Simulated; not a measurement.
# Electronic dielectric constant of CdF₂ under uniform compression: three density rules and the volume dependence of the polarisability

## What is wanted

An optical component of CdF₂ under hydrostatic load changes its density, and with it its refractive index. The quick estimate assigns each formula unit a fixed polarisability and lets only the number of units per volume change. This memo works out what that estimate gives for the cubic fluorite phase, and how the polarisability must change to agree with a band-structure calculation at two volumes.

## The model

Let α be the electronic polarisability of one formula unit and V its volume. In Gaussian units the polarisation is

P = (α/V) E_loc, with E_loc = E + bP.

The constant b depends on how the field at an ion is treated. For point dipoles, draw a large sphere around the ion and treat the matter outside it as a continuum. The charge on the surface of the sphere gives a field at the centre of

2πP ∫₀^π cos²θ sinθ dθ = 2πP × 2/3 = 4πP/3.

The dipoles p inside the sphere add, along their own direction z,

p Σ (3z² − r²)/r⁵ = 0,

because the three-fold axes through the Cd and F sites make the sums over x², y² and z² equal. The two-fold axes remove the transverse components. Every ion therefore feels the same field, with b = 4π/3, and α is the sum over the ions. If the electrons respond to the macroscopic field alone, b = 0.

Solving for P and using ε = 1 + 4πP/E gives

ε − 1 = 4π(α/V) / (1 − bα/V).

For b = 0 this is the Drude form, ε − 1 = 4πα/V, so V(ε − 1) is constant at fixed α. For b = 4π/3, write x = 4πα/(3V). Then ε − 1 = 3x/(1 − x) and ε + 2 = 3/(1 − x), so that

x = (ε − 1)/(ε + 2), and conversely ε = (1 + 2x)/(1 − x).

At fixed α, Vx is constant, which is the Lorentz-Lorenz rule. The Gladstone-Dale rule, V(n − 1) constant with n = √ε, is empirical.

With density ρ ∝ 1/V, the slopes dε/d ln ρ are

- Drude: ε − 1
- Gladstone-Dale: 2n(n − 1)
- Lorentz-Lorenz: (ε − 1)(ε + 2)/3

All are positive, and all reduce to ε − 1 when ε is close to 1.

If instead α varies as V^Λ, two points fix the exponent:

Λ = ln(α₂/α₁) / ln(V₂/V₁).

Λ = 0 is the fixed dipole. Λ = 1 keeps α/V constant, and ε then does not change for either value of b.

## Working

| quantity | symbol | value | unit | origin |
| --- | --- | --- | --- | --- |
| volume per formula unit, reference cell | V_1 | 39.1 | Å³ | from the cell |
| electronic dielectric constant there, mean of the principal values (independent particles, no local fields) | ε_1 | 2.946 | – | computed [1] |
| volume per formula unit, scaled cell | V_2 | 36.76 | Å³ | from the cell |
| computed constant at the second volume, used only to infer the change of polarisability | ε_2 | 2.943 | – | computed [1] |
| least direct gap at the first volume | E(g,1) | 3.60 | eV | computed [1] |
| least direct gap at the second volume | E(g,2) | 3.74 | eV | computed [1] |

[1] Computed: unnamed code, DFT, PBE, plane-wave PAW, default files, scalar-relativistic, independent-particle optical response without local fields.

The starting structure of one or more of the runs came from the Crystallography Open Database. Symmetry fixes all atomic positions in this phase, so scaling the cell leaves no internal coordinate to relax.

The density ratio is

ρ₂/ρ₁ = V₁/V₂ = 39.10 Å³ / 36.76 Å³ = 1.064.

**Lorentz-Lorenz.** The factor x is found at the first volume, scaled with density, and converted back:

x₁ = (2.946 − 1)/(2.946 + 2) = 0.3934

x₂ = 0.3934 × 1.064 = 0.4186

ε_LL = (1 + 2 × 0.4186)/(1 − 0.4186) = 3.160

**Drude form.**

ε_D = 1 + (2.946 − 1) × 1.064 = 3.071

**Gladstone-Dale.** Here √2.946 − 1 = 0.7164, which the density ratio raises to 0.7622:

ε_GD = (1 + 0.7622)² = 3.105

**Implied polarisability.** The computed ε₂ now enters, so what follows is an inference from the calculation and not a prediction of it.

α₁ = 3 × 39.10 Å³ × 0.3934/(4π) = 3.672 Å³

α₂ = [3 × 36.76 Å³/(4π)] × (2.943 − 1)/(2.943 + 2) = 3.450 Å³

Λ = ln(3.450/3.672) / ln(36.76/39.10) = (−0.06236)/(−0.06171) = 1.0

| quantity | estimate | reference | unit | estimate less reference |
| --- | --- | --- | --- | --- |
| Lorentz-Lorenz, against the calculation at the second volume | 3.160 | 2.943 (a) | – | +0.22 (+7.4 %) |
| Drude form, against the calculation at the second volume | 3.071 | 2.943 (a) | – | +0.13 (+4.3 %) |
| Gladstone-Dale, against the calculation at the second volume | 3.105 | 2.943 (a) | – | +0.16 (+5.5 %) |

(a) Full calculation, as in [1].

## Reading the comparison

The percentage errors look modest, but they are measured against the whole of ε. The rules predict rises of 0.125 (Drude), 0.159 (Gladstone-Dale) and 0.214 (Lorentz-Lorenz), while the calculation gives a change of −0.003, which is effectively none. The miss is therefore the entire predicted effect.

The reference is an independent-particle calculation without local fields, so the Drude form is its like-for-like partner. The Drude miss shows the change of polarisability alone. The further 0.089 by which Lorentz-Lorenz lies higher comes from a local field that the reference does not contain, so this comparison cannot judge that field. For the same reason α₁ and α₂, obtained with the Lorentz relation, are effective values. The exponent hardly depends on this choice: because ε barely changes, b = 0 also gives Λ close to 1.

The polarisability falls because compression confines the anions and raises the transition energies. An oscillator model gives the size required. If N electrons per formula unit are bound with a mean transition energy E_P, then α = Ne²ħ²/(mE_P²), and with b = 0

ε − 1 = 4πNe²ħ²/(mVE_P²).

This is Penn's picture. Constant ε requires E_P² to rise as 1/V, so E_P must rise by about 3 % here. The least direct gap rises from 3.60 to 3.74 eV, which has the right sign. However, most of the optical strength of a fluoride lies far above the edge, at roughly 10 eV or more. A rigid shift of all transitions by 0.14 eV would supply less than half of the required rise. It follows, within this model, that the higher transitions move up more than the edge does, or that strength moves towards them.

## Answer and its doubt

At this level of theory, a compression of about 6 % in volume leaves the electronic dielectric constant of cubic CdF₂ unchanged. The polarisability shrinks in proportion to the volume. The fixed-polarisability rules should not be used for the pressure dependence of this crystal.

For the real crystal, a small rise under compression remains possible. PBE makes the gap too small, so a given upward shift of the levels is too large a fraction of the transition energy. If the gap correction is similar at both volumes, the true Λ lies below 1, perhaps by a few tenths. Local fields of the Lorentz type would then enlarge the resulting rise.

Two volumes give only an average exponent over this interval. The result also belongs to the fluorite structure, and should not be carried across a pressure-induced transition to a denser phase.

## What limits the accuracy

The limiting input is the small difference ε₂ − ε₁. Since d ln x/dε = 3/[(ε − 1)(ε + 2)], which is about 0.3 here, and ln(V₂/V₁) is about −0.06, an error δ in that difference changes Λ by about −5δ. An error of +0.01, about the numerical uncertainty of each single ε, lowers Λ by 0.05; part of that uncertainty should cancel in the difference. A true rise of 0.05 in ε would bring Λ down to about 0.75.

A better number needs the same pair of volumes, and one expanded cell, treated with a denser mesh, local fields and a corrected gap. The direct experimental test is the refractive index under hydrostatic pressure, measured well below the absorption edge and above the lattice vibrations, with the volume determined by X-ray diffraction.

Wall times in the study that this comes from, which may hold more runs than are used here (SCF and optical response, PBE, CdF2, 3 atoms, k-mesh 7×7×7, cutoff 420 eV, dense mesh 8×8×8): 2 runs, 3.1 s each, on 4 threads of Intel Xeon 6975P-C (Granite Rapids), shared host.
